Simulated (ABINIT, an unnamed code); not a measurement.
# CsBr (Pm-3m): zone-centre phonons, part 2 of 3

Which modes does CsBr (Pm-3m) have at the zone centre?

ABINIT 10.8.3; DFT LDA, scalar-relativistic, plane waves, PseudoDojo norm-conserving pseudopotentials.

So far. Step 3 (Self-consistent run for the response): The cell stands at -0.26 GPa: the relaxation ran with a smoothed and higher cutoff and on another k mesh. Step 5 (Zone-centre response): The acoustic modes at Γ come out as far as 0.1 cm⁻¹ from zero, where they should vanish, a small numerical error; the Born charges miss their sum rule by 1.8e-4 e, which is good. The relaxed cell has a = 4.138 Å (conventional setting).

The database entry behind the starting cell differs from later determinations by our own check (0.1 to 0.3 % short, probably kX units), so it need not match the best structure at ambient conditions.

### Step 6. Zone-centre analysis

anaddb reads the merged derivatives, imposes the acoustic sum rule and charge neutrality, and adds the LO-TO term along chosen directions.

The input, anaddb.abi:

```
ddb_filepath "gamma_DDB"
output_file "anaddb.abo"
outdata_prefix "anaddb"
asr 1
chneut 1
enunit 2
eivec 1
nph1l 1
qph1l 0.0 0.0 0.0 1.0
dieflag 1
nph2l 3
qph2l 
    1.0 0.0 0.0 0.0
    0.0 0.0 1.0 0.0
    1.0 1.0 1.0 0.0
```

The input, mrgddb.in:

```
gamma_DDB
merged
2
dfpt_gammao_DS2_DDB
gso_DDB
```

Command:

```console
$ mrgddb < mrgddb.in > mrgddb.log
$ OMP_NUM_THREADS=1 anaddb anaddb.abi > anaddb.log
```

anaddb.abo, the main output file:

```text
[banners, grids, parts of the stress and lines that vanish by symmetry left out]
-outvars_anaddb: echo values of input variables ----------------------

 Flags :
[...]
Dielectric Tensor and Effective Charges
[...]
Effective charge tensors after
[...]
Phonon wavevector (reduced coordinates) :  0.00000  0.00000  0.00000
 Phonon energies in Hartree :
[...]
Phonon energies in meV     :
-  0.000000E+00  0.000000E+00  0.000000E+00  1.006579E+01  1.006579E+01
-  1.006579E+01
 Phonon frequencies in cm-1    :
-  0.000000E+00  0.000000E+00  0.000000E+00  8.118609E+01  8.118609E+01
-  8.118609E+01
 Phonon frequencies in Thz     :
-  0.000000E+00  0.000000E+00  0.000000E+00  2.433898E+00  2.433898E+00
-  2.433898E+00
 Phonon energies in Kelvin  :
-  0.000000E+00  0.000000E+00  0.000000E+00  1.168087E+02  1.168087E+02
-  1.168087E+02
[...]
-  1  0.00000000E+00  0.00000000E+00  1.60555245E-03
-     0.00000000E+00  0.00000000E+00  0.00000000E+00
-  2  0.00000000E+00  0.00000000E+00  1.60555262E-03
-     0.00000000E+00  0.00000000E+00  0.00000000E+00
[...]
-  1  0.00000000E+00  1.60555245E-03  0.00000000E+00
-     0.00000000E+00  0.00000000E+00  0.00000000E+00
-  2  0.00000000E+00  1.60555262E-03  0.00000000E+00
-     0.00000000E+00  0.00000000E+00  0.00000000E+00
[...]
-  1  1.60555245E-03  0.00000000E+00  0.00000000E+00
-     0.00000000E+00  0.00000000E+00  0.00000000E+00
-  2  1.60555262E-03  0.00000000E+00  0.00000000E+00
-     0.00000000E+00  0.00000000E+00  0.00000000E+00
[...]
-  1  0.00000000E+00  0.00000000E+00  1.24490853E-03
-     0.00000000E+00  0.00000000E+00  0.00000000E+00
-  2  0.00000000E+00  0.00000000E+00 -2.07067338E-03
-     0.00000000E+00  0.00000000E+00  0.00000000E+00
[...]
-  1  0.00000000E+00  1.24490853E-03  0.00000000E+00
-     0.00000000E+00  0.00000000E+00  0.00000000E+00
-  2  0.00000000E+00 -2.07067338E-03  0.00000000E+00
-     0.00000000E+00  0.00000000E+00  0.00000000E+00
[...]
-  1  1.24490853E-03  0.00000000E+00  0.00000000E+00
-     0.00000000E+00  0.00000000E+00  0.00000000E+00
-  2 -2.07067338E-03  0.00000000E+00  0.00000000E+00
-     0.00000000E+00  0.00000000E+00  0.00000000E+00
[...]
-     1          0.000000     0.000000    -0.000000     0.000000
-     2          0.000000    -0.000000     0.000000     0.000000
-     3         -0.000000     0.000000     0.000000     0.000000
-     4          0.000000     0.000000     1.826258     1.826258
-     5          0.000000     1.826258     0.000000     1.826258
-     6          1.826258     0.000000     0.000000     1.826258
[...]
-   1     Real    0.0000E+00  0.0000E+00  0.0000E+00  0.0000E+00  0.0000E+00  0.0000E+00  0.0000E+00
[...]
-   2     Real    0.0000E+00  0.0000E+00  0.0000E+00  0.0000E+00  0.0000E+00  0.0000E+00  0.0000E+00
[...]
-   3     Real    0.0000E+00  0.0000E+00  0.0000E+00  0.0000E+00  0.0000E+00  0.0000E+00  0.0000E+00
[...]
-   4     Real    0.0000E+00  0.0000E+00  1.9469E-05  0.0000E+00  0.0000E+00  0.0000E+00  1.9469E-05
[...]
-   5     Real    0.0000E+00  1.9469E-05  0.0000E+00  0.0000E+00  0.0000E+00  0.0000E+00  1.9469E-05
[...]
-   6     Real    1.9469E-05  0.0000E+00  0.0000E+00  0.0000E+00  0.0000E+00  0.0000E+00  1.9469E-05
[...]
Phonon at Gamma, with non-analyticity in the
[...]
Phonon energies in Hartree :
[...]
Phonon energies in meV     :
-  0.000000E+00  0.000000E+00  0.000000E+00  1.006579E+01  1.006579E+01
-  1.460656E+01
 Phonon frequencies in cm-1    :
-  0.000000E+00  0.000000E+00  0.000000E+00  8.118609E+01  8.118609E+01
-  1.178098E+02
 Phonon frequencies in Thz     :
-  0.000000E+00  0.000000E+00  0.000000E+00  2.433898E+00  2.433898E+00
-  3.531850E+00
 Phonon energies in Kelvin  :
-  0.000000E+00  0.000000E+00  0.000000E+00  1.168087E+02  1.168087E+02
-  1.695021E+02
[...]
-  1  0.00000000E+00  0.00000000E+00  1.60555245E-03
-     0.00000000E+00  0.00000000E+00  0.00000000E+00
-  2  0.00000000E+00  0.00000000E+00  1.60555262E-03
-     0.00000000E+00  0.00000000E+00  0.00000000E+00
[...]
Phonon at Gamma, with non-analyticity in the
[...]
Phonon energies in Hartree :
[...]
Phonon energies in meV     :
-  0.000000E+00  0.000000E+00  0.000000E+00  1.006579E+01  1.006579E+01
-  1.460656E+01
 Phonon frequencies in cm-1    :
-  0.000000E+00  0.000000E+00  0.000000E+00  8.118609E+01  8.118609E+01
-  1.178098E+02
 Phonon frequencies in Thz     :
-  0.000000E+00  0.000000E+00  0.000000E+00  2.433898E+00  2.433898E+00
-  3.531850E+00
 Phonon energies in Kelvin  :
-  0.000000E+00  0.000000E+00  0.000000E+00  1.168087E+02  1.168087E+02
-  1.695021E+02
[...]
Phonon at Gamma, with non-analyticity in the
[...]
Phonon energies in Hartree :
[...]
Phonon energies in meV     :
-  0.000000E+00  0.000000E+00  0.000000E+00  1.006579E+01  1.006579E+01
-  1.460656E+01
 Phonon frequencies in cm-1    :
-  0.000000E+00  0.000000E+00  0.000000E+00  8.118609E+01  8.118609E+01
-  1.178098E+02
 Phonon frequencies in Thz     :
-  0.000000E+00  0.000000E+00  0.000000E+00  2.433898E+00  2.433898E+00
-  3.531850E+00
 Phonon energies in Kelvin  :
-  0.000000E+00  0.000000E+00  0.000000E+00  1.168087E+02  1.168087E+02
-  1.695021E+02
[...]
-  1  0.00000000E+00 -1.60555246E-03  0.00000000E+00
-     0.00000000E+00  0.00000000E+00  0.00000000E+00
-  2  0.00000000E+00 -1.60555260E-03  0.00000000E+00
-     0.00000000E+00  0.00000000E+00  0.00000000E+00
[...]
-  1  1.60555246E-03  0.00000000E+00  0.00000000E+00
-     0.00000000E+00  0.00000000E+00  0.00000000E+00
-  2  1.60555260E-03  0.00000000E+00  0.00000000E+00
-     0.00000000E+00  0.00000000E+00  0.00000000E+00
[...]
-  1  1.29545319E-04  8.08332217E-04 -9.37877536E-04
-     0.00000000E+00  0.00000000E+00  0.00000000E+00
-  2 -2.15474500E-04 -1.34451003E-03  1.55998453E-03
-     0.00000000E+00  0.00000000E+00  0.00000000E+00
[...]
-  1  1.00817467E-03 -6.16276872E-04 -3.91897799E-04
-     0.00000000E+00  0.00000000E+00  0.00000000E+00
-  2 -1.67691072E-03  1.02506175E-03  6.51848969E-04
-     0.00000000E+00  0.00000000E+00  0.00000000E+00
[...]
Direction                     Dielectric constant
[...]
0.00000   0.00000   1.00000      7.12125166
   1.00000   1.00000   1.00000      7.12125166
-
```

Numbers from this step:

```yaml
mean_static_dielectric_constant: 7.121
highest_mode_moved_by_the_lo_to_term: 117.8 cm⁻¹
```

No LO-TO term; unit eigenvectors of the mass-weighted matrix, from anaddb's displacements. Modes at Γ, with each element's share of the kinetic energy:

| mode | frequency (cm⁻¹) | symmetry | Cs % | Br % |
| --- | --- | --- | --- | --- |
| 1 | 0.0 | acoustic | 62 | 38 |
| 2 | 0.0 | acoustic | 62 | 38 |
| 3 | 0.0 | acoustic | 62 | 38 |
| 4 | 81.2 | T1u | 38 | 62 |
| 5 | 81.2 | T1u | 38 | 62 |
| 6 | 81.2 | T1u | 38 | 62 |

Displacements in mode 4 (81.2 cm⁻¹), the largest set to 1:
```
Cs1  0.00  0.00  0.60
Br2  0.00  0.00 -1.00
```

Trace of the oscillator strength, degenerate modes summed. Infrared lines, with heights relative to the strongest:

| position (cm⁻¹) | lines merged | IR intensity, relative |
| --- | --- | --- |
| 81 | 3 | 100 |

Static dielectric tensor (ions relaxed, fixed cell):

```
7.12 0.00 0.00
0.00 7.12 0.00
0.00 0.00 7.12
```

The rule moves no optical mode by more than 0.1 cm⁻¹.

### Step 7. Sum rules set otherwise (asr 0)

Without the rule the raw error of the acoustic modes shows.

anaddb.abi: that of step 6 with these lines changed.

```diff
@@ -3,4 +3,4 @@
 outdata_prefix "anaddb"
-asr 1
-chneut 1
+asr 0
+chneut 0
 enunit 2
```

mrgddb.in is that of step 6.

anaddb.abo, the main output file:

```text
[banners, grids, parts of the stress and lines that vanish by symmetry left out]
-outvars_anaddb: echo values of input variables ----------------------

 Flags :
[...]
Dielectric Tensor and Effective Charges
[...]
Effective charge tensors after
[...]
Phonon wavevector (reduced coordinates) :  0.00000  0.00000  0.00000
 Phonon energies in Hartree :
[...]
Phonon energies in meV     :
-  1.686260E-02  1.686264E-02  1.686276E-02  1.006581E+01  1.006581E+01
-  1.006581E+01
 Phonon frequencies in cm-1    :
-  1.360061E-01  1.360064E-01  1.360073E-01  8.118627E+01  8.118627E+01
-  8.118627E+01
 Phonon frequencies in Thz     :
-  4.077359E-03  4.077369E-03  4.077398E-03  2.433903E+00  2.433903E+00
-  2.433903E+00
 Phonon energies in Kelvin  :
-  1.956824E-01  1.956828E-01  1.956842E-01  1.168089E+02  1.168089E+02
-  1.168089E+02
[...]
-  1  0.00000000E+00  0.00000000E+00  1.60555668E-03
-     0.00000000E+00  0.00000000E+00  0.00000000E+00
-  2  0.00000000E+00  0.00000000E+00  1.60554558E-03
-     0.00000000E+00  0.00000000E+00  0.00000000E+00
[...]
-  1  0.00000000E+00  1.60555668E-03  0.00000000E+00
-     0.00000000E+00  0.00000000E+00  0.00000000E+00
-  2  0.00000000E+00  1.60554558E-03  0.00000000E+00
-     0.00000000E+00  0.00000000E+00  0.00000000E+00
[...]
-  1  1.60555668E-03  0.00000000E+00  0.00000000E+00
-     0.00000000E+00  0.00000000E+00  0.00000000E+00
-  2  1.60554558E-03  0.00000000E+00  0.00000000E+00
-     0.00000000E+00  0.00000000E+00  0.00000000E+00
[...]
-  1  0.00000000E+00  0.00000000E+00  1.24490307E-03
-     0.00000000E+00  0.00000000E+00  0.00000000E+00
-  2  0.00000000E+00  0.00000000E+00 -2.07067884E-03
-     0.00000000E+00  0.00000000E+00  0.00000000E+00
[...]
-  1  0.00000000E+00  1.24490307E-03  0.00000000E+00
-     0.00000000E+00  0.00000000E+00  0.00000000E+00
-  2  0.00000000E+00 -2.07067884E-03  0.00000000E+00
-     0.00000000E+00  0.00000000E+00  0.00000000E+00
[...]
-  1  1.24490307E-03  0.00000000E+00  0.00000000E+00
-     0.00000000E+00  0.00000000E+00  0.00000000E+00
-  2 -2.07067884E-03  0.00000000E+00  0.00000000E+00
-     0.00000000E+00  0.00000000E+00  0.00000000E+00
[...]
-     1          0.000000    -0.000000    -0.000120     0.000120
-     2          0.000000    -0.000120     0.000000     0.000120
-     3         -0.000120     0.000000     0.000000     0.000120
-     4          0.000000     0.000000     1.826287     1.826287
-     5          0.000000     1.826287    -0.000000     1.826287
-     6          1.826287     0.000000     0.000000     1.826287
[...]
-   1     Real    0.0000E+00  0.0000E+00  7.4286E-14  0.0000E+00  0.0000E+00  0.0000E+00  7.4286E-14
[...]
-   2     Real    0.0000E+00  7.4286E-14  0.0000E+00  0.0000E+00  0.0000E+00  0.0000E+00  7.4286E-14
[...]
-   3     Real    7.4286E-14  0.0000E+00  0.0000E+00  0.0000E+00  0.0000E+00  0.0000E+00  7.4286E-14
[...]
-   4     Real    0.0000E+00  0.0000E+00  1.9470E-05  0.0000E+00  0.0000E+00  0.0000E+00  1.9470E-05
[...]
-   5     Real    0.0000E+00  1.9470E-05  0.0000E+00  0.0000E+00  0.0000E+00  0.0000E+00  1.9470E-05
[...]
-   6     Real    1.9470E-05  0.0000E+00  0.0000E+00  0.0000E+00  0.0000E+00  0.0000E+00  1.9470E-05
[...]
Phonon at Gamma, with non-analyticity in the
[...]
Phonon energies in Hartree :
[...]
Phonon energies in meV     :
-  1.686260E-02  1.686264E-02  1.686878E-02  1.006581E+01  1.006581E+01
-  1.460670E+01
 Phonon frequencies in cm-1    :
-  1.360061E-01  1.360064E-01  1.360559E-01  8.118627E+01  8.118627E+01
-  1.178110E+02
 Phonon frequencies in Thz     :
-  4.077359E-03  4.077369E-03  4.078853E-03  2.433903E+00  2.433903E+00
-  3.531885E+00
 Phonon energies in Kelvin  :
-  1.956824E-01  1.956828E-01  1.957541E-01  1.168089E+02  1.168089E+02
-  1.695037E+02
[...]
-  1  0.00000000E+00  0.00000000E+00  1.60555668E-03
-     0.00000000E+00  0.00000000E+00  0.00000000E+00
-  2  0.00000000E+00  0.00000000E+00  1.60554558E-03
-     0.00000000E+00  0.00000000E+00  0.00000000E+00
[...]
Phonon at Gamma, with non-analyticity in the
[...]
Phonon energies in Hartree :
[...]
Phonon energies in meV     :
-  1.686264E-02  1.686276E-02  1.686862E-02  1.006581E+01  1.006581E+01
-  1.460670E+01
 Phonon frequencies in cm-1    :
-  1.360064E-01  1.360073E-01  1.360546E-01  8.118627E+01  8.118627E+01
-  1.178110E+02
 Phonon frequencies in Thz     :
-  4.077369E-03  4.077398E-03  4.078814E-03  2.433903E+00  2.433903E+00
-  3.531885E+00
 Phonon energies in Kelvin  :
-  1.956828E-01  1.956842E-01  1.957522E-01  1.168089E+02  1.168089E+02
-  1.695037E+02
[...]
Phonon at Gamma, with non-analyticity in the
[...]
Phonon energies in Hartree :
[...]
Phonon energies in meV     :
-  1.686262E-02  1.686272E-02  1.686869E-02  1.006581E+01  1.006581E+01
-  1.460670E+01
 Phonon frequencies in cm-1    :
-  1.360062E-01  1.360070E-01  1.360551E-01  8.118627E+01  8.118627E+01
-  1.178110E+02
 Phonon frequencies in Thz     :
-  4.077363E-03  4.077387E-03  4.078830E-03  2.433903E+00  2.433903E+00
-  3.531885E+00
 Phonon energies in Kelvin  :
-  1.956826E-01  1.956837E-01  1.957530E-01  1.168089E+02  1.168089E+02
-  1.695037E+02
[...]
-  1  1.29090585E-03 -8.00676678E-04 -5.19895392E-04
-     0.00000000E+00  0.00000000E+00  0.00000000E+00
-  2  1.29089758E-03 -8.00670477E-04 -5.19891134E-04
-     0.00000000E+00  0.00000000E+00  0.00000000E+00
[...]
-  1  9.41462013E-04  9.22709399E-04  9.16623451E-04
-     0.00000000E+00  0.00000000E+00  0.00000000E+00
-  2  9.41393416E-04  9.22640931E-04  9.16555025E-04
-     0.00000000E+00  0.00000000E+00  0.00000000E+00
[...]
-  1  1.29556741E-04  8.08321343E-04 -9.37878084E-04
-     0.00000000E+00  0.00000000E+00  0.00000000E+00
-  2 -2.15495012E-04 -1.34450139E-03  1.55999640E-03
-     0.00000000E+00  0.00000000E+00  0.00000000E+00
[...]
-  1  1.00816871E-03 -6.16283783E-04 -3.91884926E-04
-     0.00000000E+00  0.00000000E+00  0.00000000E+00
-  2 -1.67691258E-03  1.02508044E-03  6.51832135E-04
-     0.00000000E+00  0.00000000E+00  0.00000000E+00
[...]
Direction                     Dielectric constant
[...]
0.00000   0.00000   1.00000      7.12135987
   1.00000   1.00000   1.00000      7.12135987
-
```

Zone-centre frequencies as printed; negative means imaginary. Modes:

| mode | frequency (cm⁻¹) |
| --- | --- |
| 1 | 0.14 |
| 2 | 0.14 |
| 3 | 0.14 |
| 4 | 81.19 |
| 5 | 81.19 |
| 6 | 81.19 |

(Part 2 of 3 ends here.)

[Host names and launcher messages were left out of these logs when they were recorded.]

[Logs are printed without paths, hosts, clocks, repeated set-up lines and the standing remarks that a program may print on its own settings, such as how far it seeks lower states.]

[Hosts, paths, dates, database ids (printed as entryN), source tags and the programs' standing remarks are cut or masked in the printed files.]
